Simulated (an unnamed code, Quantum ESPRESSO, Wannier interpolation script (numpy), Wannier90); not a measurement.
# Spin Hall response of TaN

Wanted: a Wannier model of TaN with spin–orbit coupling and its spin Hall conductivity.

Program: the unnamed code. Level of theory: PBE, plane waves, spinors with spin–orbit coupling; Wannier interpolation. Results are calculated unless marked as measured.

### 1. The starting structure

Symmetry: P-6m2, No. 187, hexagonal system. Conventional cell: a = 2.938 Å, b = 2.938 Å, c = 2.883 Å, α = 90.00°, β = 90.00°, γ = 120.00°. Nearest to Ta lie 6 N at 2.23 Å. Nearest to N lie 6 Ta at 2.23 Å. Farther neighbours and most contacts between anions are not listed.

The cell is taken from the Crystallography Open Database. 

### 2. Self-consistent run

A spin Hall current needs spin–orbit coupling here, so the states are spinors from the start. The run fixes the density and the energy scale for the windows of the Wannier step. A path through the zone is solved too, as a test for the model.

Input file input.yaml:

```yaml
crystal:
  lattice:
    - [2.938, 0.0, 0.0]
    - [-1.469, 2.5443826363, 0.0]
    - [0.0, 0.0, 2.883]
  atoms:
    - { symbol: Ta, position: [0.3333333333, 0.6666666667, 0.5] }
    - { symbol: "N", position: [0.0, 0.0, 0.0] }
kpoints:
  mp_grid: { grid: [12, 12, 10] }
  band_path:
    path:
      - [0.0, 0.0, 0.0]
      - [0.5, 0.0, 0.0]
      - [0.3333333333, 0.3333333333, 0.0]
      - [0.0, 0.0, 0.0]
      - [0.0, 0.0, 0.5]
      - [0.5, 0.0, 0.5]
    npoints: 15
scf:
  occupations: { method: fermi_dirac, width: 0.05 }
  n_extra_bands: 12
  max_iter: 120
hamiltonian:
  xc: pbe
  pseudopotentials: { kind: nc_fr }
magnetization:
  noncollinear: true
  spin_orbit: true
basis:
  ecutwfc: 910.0
output:
  write_bands: true
  eigenvalues: true
checkpoint:
  write: ck
accuracy: high
```

Run with:

```sh
$ dft run input.yaml --threads 2 --pin off --max-ram 6144MiB --backend cpu --events-out ev --progress --plain --runs-dir out
```

Numbers of over 12 decimals in the logs are rounded to 6 here.

Output:

```text
Warning: basis.ecutwfc = 910 eV is below the records' recommended 1142.878222 eV, and the density's cutoff is lower with it unless basis.ecutrho_ratio is high enough to keep the records' density cutoff: compare with a run at a higher cutoff
scf.n_extra_bands = 12 over 18 filled bands (N_el = 18.0): the run solves 30 bands
Engine: dft, aarch64-unknown-linux-gnu
Pseudopotentials: kind: nc_fr
Pseudopotential: Ta, nc_fr, valence charge 13, recommended cutoff 789.130201 eV (normal), Ta.nc_fr.paw (PseudoDojo's, or run here from an input of PseudoDojo's: the run reads no file of this project's for it)
Pseudopotential: N, nc_fr, valence charge 5, recommended cutoff 1142.878222 eV (normal), N.nc_fr.paw (PseudoDojo's, or run here from an input of PseudoDojo's: the run reads no file of this project's for it)
Functional definition: PBE
  parameter kappa = 0.804
  parameter beta = 0.066725
  exchange = pbe_x(kappa = kappa, mu = beta*pi^2/3)
  correlation = pbe_c(beta = beta)
non-collinear run that drives no moment, with spin-orbit: no starting moment large enough to seed its density (crystal.atoms[].spin), no starting occupations that ask for one, no magnetisation constraint and no magnetic field, so the semilocal B_xc is pinned to zero
Crystal: 2 atoms, lattice volume = 21.552 Å³
Basis set: ecut = 910 eV, 1341 PW (Γ)
Bands: 30, of which v1, the nominal top of the filled ones, is band 18 counted from 1 (17 counted from 0)
Symmetry: 12 space group operations + 12 with time reversal
Magnetic group: BNS 187.210 (UNI 1440), of the structure as read, at distance tolerance 2.8e-5 Å
k-points: 114 of 1440 (time reversal used)
Projection manifold: j_resolved (fully-relativistic pseudo-atomic orbitals)
Non-local potential: Ta, projectors of the file, l = 0: 2, l = 1: 4, l = 2: 4, l = 3: 4
Non-local potential: N, projectors of the file, l = 0: 2, l = 1: 4
Initial density: superposition of atomic densities (chi_scale 0.1, normalization cell, long waves kept (reshape's long-wave potential 0.00 eV rms))
Initial wavefunctions: pseudopotential atomic-orbital guess
Functional: x = pbe(κ = 0.804, μ = 0.219515), c = pbe(β = 0.066725)
SCF iter   1: F=—  HF=-2059.688899 eV  |F-HF|=—  |Δ(HF+E_count)|=         —  Δρ=4.93e-2  dr2=3.63e-1  dr2_m=0.00e0 (ungated)  ethr=3.10e-3  |M|=0.00e0 ∫|m|=0.00e0 μB  |m|>n=0.0e0 m-floor=0.0e0 τ_xc=0.0e0  β_m=0.30  ⟨swp⟩=7.3  Hψ=19621  notcnv=0  defer=85
preconditioner: auto → none  [metal: Δε(μ)=0.065 eV  Ē_g=13.336 eV  σ=0.050 eV  W_gap=0.31  n_scr=8 (ndim 8)  ℏωp=25.3 eV  f_vac=0.000  D(μ)=0.06/eV (n_scr^D=0)  sad-step TF]
SCF iter   2: F=—  HF=-2059.665562 eV  |F-HF|=—  |Δ(HF+E_count)|=   2.33e-2  Δρ=3.66e-2  dr2=1.81e-1  dr2_m=0.00e0 (ungated)  ethr=2.01e-3  |M|=0.00e0 ∫|m|=0.00e0 μB  |m|>n=0.0e0 m-floor=0.0e0 τ_xc=0.0e0  β_m=0.65  ⟨swp⟩=1.0  Hψ=4332  notcnv=0  defer=185
SCF iter   3: F=—  HF=-2059.669351 eV  |F-HF|=—  |Δ(HF+E_count)|=   3.79e-3  Δρ=1.54e-2  dr2=5.84e-2  dr2_m=0.00e0 (ungated)  ethr=1.01e-3  |M|=0.00e0 ∫|m|=0.00e0 μB  |m|>n=0.0e0 m-floor=0.0e0 τ_xc=0.0e0  β_m=0.54  ⟨swp⟩=2.4  Hψ=4297  notcnv=0  defer=337
SCF iter   4: F=—  HF=-2059.656962 eV  |F-HF|=—  |Δ(HF+E_count)|=   1.24e-2  Δρ=1.99e-3  dr2=3.33e-4  dr2_m=0.00e0 (ungated)  ethr=3.24e-4  |M|=0.00e0 ∫|m|=0.00e0 μB  |m|>n=0.0e0 m-floor=0.0e0 τ_xc=0.0e0  β_m=0.71  ⟨swp⟩=2.3  Hψ=5065  notcnv=0  defer=454
SCF iter   5: F=—  HF=-2059.656983 eV  |F-HF|=—  |Δ(HF+E_count)|=   2.11e-5  Δρ=4.40e-4  dr2=2.28e-5  dr2_m=0.00e0 (ungated)  ethr=1.85e-6  |M|=0.00e0 ∫|m|=0.00e0 μB  |m|>n=0.0e0 m-floor=0.0e0 τ_xc=0.0e0  β_m=0.78  ⟨swp⟩=2.4  Hψ=5970  notcnv=0  defer=452
SCF iter   6: F=—  HF=-2059.656987 eV  |F-HF|=—  |Δ(HF+E_count)|=   3.69e-6  Δρ=7.49e-5  dr2=9.07e-7  dr2_m=0.00e0 (ungated)  ethr=1.27e-7  |M|=0.00e0 ∫|m|=0.00e0 μB  |m|>n=0.0e0 m-floor=0.0e0 τ_xc=0.0e0  β_m=0.74  ⟨swp⟩=2.0  Hψ=4809  notcnv=0  defer=452
SCF iter   7: F=-2059.656987 eV  HF=-2059.656987 eV  |F-HF|=4.09e-12  |Δ(HF+E_count)|=   9.47e-8  Δρ=1.44e-5  dr2=1.81e-8  dr2_m=0.00e0 (ungated)  ethr=5.56e-10  |M|=0.00e0 ∫|m|=0.00e0 μB  |m|>n=0.0e0 m-floor=0.0e0 τ_xc=0.0e0  ⟨swp⟩=9.9  Hψ=16431  notcnv=0
SCF 1 converged in 7 iterations: F = -2059.656987 eV  dr2 = 1.81e-8
NSCF: frozen V_eff on 76 k-points
SCF converged after 7 iterations
Magnetization: |M| = 0.0000 μB,  M = (+0.0000, +0.0000, +0.0000) μB
Absolute magnetization: 0.0000 μB (∫|m|)
  site 0: m = (+0.0000, +0.0000, +0.0000) μB, |m| = 0.0000 μB  (R = 0.92 Å)
  site 1: m = (+0.0000, +0.0000, +0.0000) μB, |m| = 0.0000 μB  (R = 0.92 Å)
Free energy (F): -2059.656987 eV
Harris-Foulkes:  -2059.656987 eV  (|F-HF|=4.09e-12)
Internal energy: -2059.656443 eV  (E = F + TS)
E sigma→0 (E₀):  -2059.656715 eV
Entropy (-TS):   -0.000544 eV (-0.272 meV/atom)
Fermi energy:    20.254659 eV
--- Per-component energies (eV) ---
  E_band       = -57.124718
  E_kinetic    = 662.567037
  E_local      = -869.121754  (includes V_loc(G=0)·N_el)
  E_nonlocal   = 97.742094
  E_hartree    = 212.043172
  E_xc         = -488.863869
  E_vxc        = -372.398167  (∫ρ·V_xc dr)
  E_ewald      = -1674.023123
  E_smearing   = -0.000544  (= −TS)
  E_closure    = -0.000000  (closes the sum)
  Σ components = -2059.656987   (vs F -2059.656987, Δ=0.00e0)
--- Band table (eV; the first three rows and the last of 114) ---
  k-point 0: bands = [... 14 lower, 15.9079, 15.9079, 17.1305, 17.1305, 22.2928, 22.2928, 23.4458, 23.4458, ... 8 higher]
  k-point 1: bands = [... 14 lower, 15.6551, 15.6551, 17.7544, 17.7544, 22.3260, 22.6263, 22.6263, 22.6744, ... 8 higher]
  k-point 2: bands = [... 14 lower, 15.8532, 15.8532, 18.9784, 18.9784, 21.1000, 21.4919, 21.4919, 21.5869, ... 8 higher]
  k-point 113: bands = [... 14 lower, 16.1181, 16.2194, 19.6854, 19.7628, 24.2567, 24.7530, 25.1250, 25.3496, ... 8 higher]
```

Elapsed: 31 s, on 2 threads of Arm Neoverse V2, shared host; peak memory 0.54 GiB.

The column dr2 measures how far the density is from self-consistency, as an energy; F and HF (Harris–Foulkes) agree once it is small.

Read from the output:

* Fermi energy: 20.25 eV

The run, held to time reversal, converged; its Fermi energy lies at 20.25 eV on this program's zero.

The cutoff lies under the one recommended for these potentials, to save time; total energies need not be converged at it.

### 3. Overlaps and projections

Hall sums need up to millions of k-points, far too many to solve directly. Wannier functions carry the Hamiltonian from a coarse mesh to any point. States in the frozen window are kept exactly on the mesh, and the wide outer window gives the s and p orbitals states to project on.

Trial orbitals: Ta 6s, Ta 5d, N 2s and N 2p (20 spinor functions). The windows are counted from the Fermi energy of the run before: outer to 17.2 eV above it, frozen to 3.0 eV.

input.yaml, the sections that differ from step 2:

```yaml
kpoints:
  mp_grid: { grid: [12, 12, 10] }
checkpoint:
  read: ck
  post_process_only: true
output:
  wannier:
    kmesh: [5, 5, 5]
    projections:
      - { species: Ta, l: s, shell: 6 }
      - { species: Ta, l: d, shell: 5 }
      - { species: "N", l: s, shell: 2 }
      - { species: "N", l: p, shell: 2 }
    seedname: w
    disentanglement: { window: [2.19, 37.47], frozen_window: [2.19, 23.25] }
# crystal, scf, hamiltonian, magnetization, basis, accuracy: as in step 2
```

Output:

```text
[...]
Crystal: 2 atoms, lattice volume = 21.552 Å³
Basis set: ecut = 910 eV, 1341 PW (Γ)
Bands: 30, of which v1, the nominal top of the filled ones, is band 18 counted from 1 (17 counted from 0)
Symmetry: 12 space group operations + 12 with time reversal
[...]
k-points: 114 of 1440 (time reversal used)
Projection manifold: j_resolved (fully-relativistic pseudo-atomic orbitals)
[...]
Stability of the state it starts from, as read at its close in the noncollinear treatment: not read negative (Ritz values of 1 − χ₀K, real part plus size of imaginary part, from 0.99 to 1.1, by its mixing steps under the symmetry group of the SCF that read it)
[...]
NSCF: frozen V_eff on 114 k-points
SCF 1: post-processed at a frozen density
[...]
the Wannier pass solved 18 of the 125 points of its mesh, and has the states at the others by symmetry: states obtained by the crystal's operations at points that were solved too leave a residual of 4.28e-13 eV (read by the count's bands and the next), within 5.56e-6 eV
[...]
post-processed at a frozen density (a non-self-consistent diagonalisation pass)
Frozen density: held to its close (this run's Kohn–Sham map moves it by 1.005 times the closing residual that it is held to, a close tighter than 2.5e-8 e/Å³ being held as that figure; up to 4 times is held)
Magnetization: |M| = 0.0000 μB,  M = (+0.0000, +0.0000, +0.0000) μB
Absolute magnetization: 0.0000 μB (∫|m|)
  site 0: m = (+0.0000, +0.0000, +0.0000) μB, |m| = 0.0000 μB  (R = 0.92 Å)
  site 1: m = (+0.0000, +0.0000, +0.0000) μB, |m| = 0.0000 μB  (R = 0.92 Å)
Free energy (F): -2059.656987 eV
[...]
Internal energy: -2059.656443 eV  (E = F + TS)
E sigma→0 (E₀):  -2059.656715 eV
Entropy (-TS):   -0.000544 eV (-0.272 meV/atom)
Fermi energy:    20.254659 eV
[...]
--- Band table (eV; the first three rows and the last of 114) ---
  k-point 0: bands = [... 14 lower, 15.9079, 15.9079, 17.1305, 17.1305, 22.2928, 22.2928, 23.4458, 23.4458, ... 8 higher]
  k-point 1: bands = [... 14 lower, 15.6551, 15.6551, 17.7544, 17.7544, 22.3260, 22.6263, 22.6263, 22.6744, ... 8 higher]
  k-point 2: bands = [... 14 lower, 15.8532, 15.8532, 18.9784, 18.9784, 21.1000, 21.4919, 21.4919, 21.5869, ... 8 higher]
  k-point 113: bands = [... 14 lower, 16.1181, 16.2194, 19.6854, 19.7628, 24.2567, 24.7530, 25.1250, 25.3496, ... 8 higher]
```

It took 31 s on 2 threads; peak memory 0.51 GiB; 62 s of CPU time.

The run warns that some states missed the solver's threshold; the test on the path below shows whether that reached the model.

The run wrote the overlaps, projections and energies for the next step.

### 4. Sums over the zone

The spin Berry curvature peaks sharply where spin–orbit coupling splits states near the Fermi energy, so the sum is repeated on finer meshes, and a temperature smooths the occupation step.

A script picks the subspace from the projections, lowers the spread by a short descent, and takes spin and orbital operators from the orthonormalised projections. Pairs of states closer than 0.02 eV are damped in the spin and orbital sums (the key broadening serves the optics alone). Meshes are rounded to multiples of the Wannier mesh, and the results are averaged over the point group, which imposes its zeros and equalities. The tops of the windows are set anew from the energies on the Wannier mesh. 

Input file berry.in:

```
seed = w
model = projections
fermi_energy = 20.25466
temperature = 100
threads = 2
electrons = 10
meshes = 35 35 35  80 80 80  120 120 120
reduce_mesh = true
outer_window = 2.19 36.66
frozen_window = 2.19 23.25
subspace_iterations = 15
spread_steps = 150
start = atomic
broadening = 0.2
plane = -0.5 -0.0 -0.5  1 0 0  0 0 1
plane_points = 61
node_window = 0.2
node_mesh = 14
bands_file = bands.tsv
path = 0 0 0  0.5 -0 0  0.33333333 0.33333333 0  0 0 0  0 0 0.5  0.5 -0 0.5
check_window = 1.5
```

Run with:

```sh
$ python berry.py berry.in
```

Output:

```text
Wannier interpolation of Berry-phase quantities

 bands 36, functions 20, k-points 125 (5 5 5), neighbours 8
 states in the outer window: 22 to 27; frozen: 10 to 14
 subspace: Omega_I = 20.7680 A^2 after 15 iterations; least singular value of the projections 2.57e-01; spread descent 75 steps; share on the trial orbitals 0.9929
 total spread 23.7942 A^2
   n      centre (A)                     spread (A^2)
   1    0.0000    1.9029    1.4415     1.8572
   2    0.0000    1.9029    1.4415     1.8572
   3    0.0000    1.6931    1.4415     1.5849
   4    0.0000    1.6931    1.4415     1.5849
   5    0.0000    1.6366    1.4415     1.1661
   6    0.0000    1.6366    1.4415     1.1661
[...]
sums are averaged over 24 operations of the point group (12 with time reversal)
 Fermi level of the model for 10 electrons at 100 K: 20.2578 eV (+3 meV from the typed one)

 bands on the path within 1.5 eV of the Fermi level: miss against the run's own, r.m.s. 72.4 meV, largest 318 meV (277 levels)
 model ready after 11 s

 anomalous Hall conductivity at the Fermi level (S/cm)
   mesh            T = 0: yz          zx          xy    |  T: yz          zx          xy       seconds   points summed
   35   35   35          0.0         0.0         0.0  |         0.0         0.0         0.0      13.2     42875
   80   80   80          0.0         0.0         0.0  |         0.0         0.0         0.0      10.6     33750
  120  120  120          0.0         0.0         0.0  |         0.0         0.0         0.0      31.1     99125
 mesh 35 35 35: spin Hall z:xy x:yz y:zx    -544.0     -12.7       8.7; orbital    2396.1     968.4    1033.2; Nernst   0.000   0.000   0.000
 mesh 80 80 80: spin Hall z:xy x:yz y:zx    -536.5     -34.8       8.5; orbital    2368.7     970.7    1040.6; Nernst   0.000   0.000   0.000
 mesh 120 120 120: spin Hall z:xy x:yz y:zx    -538.4     -33.9       8.6; orbital    2368.9     971.1    1039.2; Nernst   0.000   0.000   0.000
 largest part removed by the averaging on the shifted mesh 35 35 35 (noise of model and mesh): ahc 1, shc 5, ohc 70

 at the Fermi level, T = 100 K: states below 10.000, density of states 0.072 /eV a cell
[...]
plasma energies xx yy zz (eV):    0.574    0.574    0.665
[...]
spin Hall conductivity ((hbar/e) S/cm); rows current, columns field
   x         0.0        0.0        0.0
             0.0        0.0      -33.9
             0.0       -8.6        0.0
   y         0.0        0.0       33.9
             0.0        0.0        0.0
             8.6        0.0        0.0
   z         0.0     -538.4        0.0
           538.4        0.0        0.0
             0.0        0.0        0.0
 orbital (atom-centred) Hall conductivity ((hbar/e) S/cm); rows current, columns field
   x         0.0        0.0        0.0
             0.0        0.0      971.1
             0.0    -1039.2        0.0
   y         0.0        0.0     -971.1
             0.0        0.0        0.0
          1039.2        0.0        0.0
   z         0.0     2368.9        0.0
         -2368.9        0.0        0.0
             0.0        0.0        0.0
[...]
curvature map on 61 x 61 points: largest |Omega| x y z (A^2)       20.8       34.2       31.3

 touching points of neighbouring bands within 0.2 eV: 2 found (0 s; the search isn't exhaustive)
    k (fractional)              lower band  E-EF (eV)  Chern number
   0.0000   0.0033   0.3707       11       0.137 line or unresolved
  -0.0420  -0.0797  -0.4995       11       0.179 line or unresolved

 done after 68 s
```

Elapsed: 68 s, on 2 threads; peak memory 0.22 GiB; 2.2 min of CPU time.

The model misses the run's bands near the Fermi energy by more than 50 meV r.m.s. or 400 meV, so its sums are not taken as properties.

This step gave:

```yaml
least_singular_value_of_the_projections: 0.2574
miss_along_the_path_near_the_fermi_energy_r_m_s: 0.07243 eV
miss_along_the_path_near_the_fermi_energy_largest: 0.3185 eV
```

(Continued in part 2 of 2.)

[Logs and program files are shortened in this print: banners, set-up blocks, solver, clock and traceback lines can be left out without a mark of their own.]

[Logs are printed without paths, hosts, clocks, repeated set-up lines and the standing remarks that a program may print on its own settings, such as how far it seeks lower states.]

[Hosts, paths, dates, database ids (printed as entryN), source tags and the programs' standing remarks are cut or masked in the printed files.]

[Where a cell is said to come from a database of computed structures, the database is the Materials Project.]

[Lattice constants of own cells that a recipe calls measured were typed without a cited source.]

[This study's Quantum ESPRESSO runs used version 7.5.]
